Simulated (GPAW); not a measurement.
Consider Al2ZnSe4 (I-4).

```cif
data_structure
_symmetry_space_group_name_H-M 'P 1'
_symmetry_Int_Tables_number 1
_cell_length_a 6.6966
_cell_length_b 6.6966
_cell_length_c 6.6966
_cell_angle_alpha 131.479
_cell_angle_beta 131.479
_cell_angle_gamma 71.052
_cell_volume 165.04
loop_
_atom_site_label
_atom_site_type_symbol
_atom_site_fract_x
_atom_site_fract_y
_atom_site_fract_z
_atom_site_occupancy
Se1 Se 0.13000 0.62000 0.01000 1
Se2 Se 0.88000 0.87000 0.49000 1
Se3 Se 0.61000 0.12000 0.99000 1
Se4 Se 0.38000 0.39000 0.51000 1
Zn5 Zn 0.00000 0.00000 0.00000 1
Al6 Al 0.50000 0.50000 0.00000 1
Al7 Al 0.75000 0.25000 0.50000 1
```

Absorber: atom 5, with 4 Se at 2.44 Å (tetrahedral, site symmetry -4). Method: GPAW, LDA, full core hole (charged cell), 14-atom cell with 6.7 Å between holes, 3×3×3 k points, dipole transitions, Gaussian full width 1.67 eV up to 4 eV, rising linearly to 3.5 eV at 25 eV.

**Question.** What does the Zn K edge look like?

Main maxima up to 30 eV above the zero (height): 4.4 eV (2.01), 11.2 eV (1.06), 21.0 eV (0.87) and 28.6 eV (0.82). A K edge sees empty p states on the absorber. The total-energy difference plus the lowest empty eigenvalue puts the zero at 9672.48 eV. One term is added: -30.82 eV, since the hole is spin-paired here and a spin-polarised one costs that much less in the free atom (computed apart). The photon energy is then 9641.66 eV. The tabulated edge of the element is 9659 eV. The functional and the charged cell's background leave an error in such absolute values: in the free atom LDA prices this hole 19.1 eV below PBE (computed apart), and PBE is itself good to a few eV.

The Zn K spectrum (energy from the lowest empty level; intensity scaled to a mean of 1 over the first 20 eV; polarised curves are means over the symmetry-equivalent atoms):

```
E (eV)  isotropic  ε ⊥ c  ε ∥ c
 -2.00       0.00   0.00   0.00
 -1.25       0.00   0.00   0.00
 -0.50       0.02   0.01   0.04
  0.25       0.11   0.06   0.21
  1.00       0.38   0.30   0.53
  1.75       0.80   0.75   0.91
  2.50       1.15   1.10   1.24
  3.25       1.46   1.48   1.40
  4.00       1.88   2.07   1.51
  4.75       1.98   2.16   1.61
  5.50       1.58   1.61   1.53
  6.25       1.17   1.10   1.31
  7.00       0.94   0.84   1.13
  7.75       0.82   0.71   1.03
  8.50       0.81   0.71   1.01
  9.25       0.90   0.84   1.01
 10.00       1.00   1.02   0.96
 10.75       1.05   1.12   0.91
 11.50       1.06   1.13   0.92
 12.25       1.02   1.05   0.94
 13.00       0.95   0.95   0.94
 13.75       0.89   0.89   0.89
 14.50       0.87   0.89   0.83
 15.25       0.86   0.89   0.81
 16.00       0.86   0.87   0.84
 16.75       0.84   0.83   0.87
 17.50       0.82   0.80   0.86
 18.25       0.82   0.81   0.84
 19.00       0.83   0.84   0.82
 19.75       0.85   0.86   0.84
 20.50       0.87   0.87   0.87
 21.25       0.87   0.86   0.89
 22.00       0.85   0.83   0.88
 22.75       0.80   0.79   0.83
 23.50       0.75   0.74   0.77
 24.25       0.71   0.71   0.72
 25.00       0.70   0.71   0.70
 25.75       0.72   0.73   0.70
 26.50       0.75   0.77   0.71
 27.25       0.79   0.81   0.75
 28.00       0.82   0.83   0.79
 28.75       0.82   0.82   0.83
 29.50       0.81   0.78   0.85
 30.25       0.77   0.74   0.84
 31.00       0.73   0.70   0.81
 31.75       0.70   0.67   0.76
```

The script folds with a Gaussian, whereas the core hole's own line is a Lorentzian, so the onset is too steep and the first peak too high. The mesh is coarse (0.33 Å⁻¹ between points), so small maxima may be mesh ripples. The structure is a published determination, not relaxed.

Run times and hardware (GPAW, LDA, Al2ZnSe4, cutoff 430 eV), all on 4 MPI ranks of Arm Neoverse N1, shared host:

| run | atoms | k-mesh | spectrum's k-mesh | empty bands | core hole | wall time |
| --- | --- | --- | --- | --- | --- | --- |
| SCF | 7 | 6×6×6 | – | – | – | 62 s |
| core-level spectrum | 14 | 3×3×3 | 3×3×3 | 199 | FCH | 4.4 min |

[Banner, clock and machine lines of the logs are left out without a mark of their own.]

[Logs are printed without paths, hosts, clocks, repeated set-up lines and the standing remarks that a program may print on its own settings, such as how far it seeks lower states.]

[Hosts, paths, dates, database ids (printed as entryN), source tags and the programs' standing remarks are cut or masked in the printed files.]

[Lists of maxima count a maximum above −3 eV only where it reaches 4 % of the highest in the window and stands out from its surroundings by 2 % of it (1.5 % where it reaches 55 %); shoulders and weaker maxima are passed over, and of the rest the first, up to two pre-edge ones and the few strongest are named.]
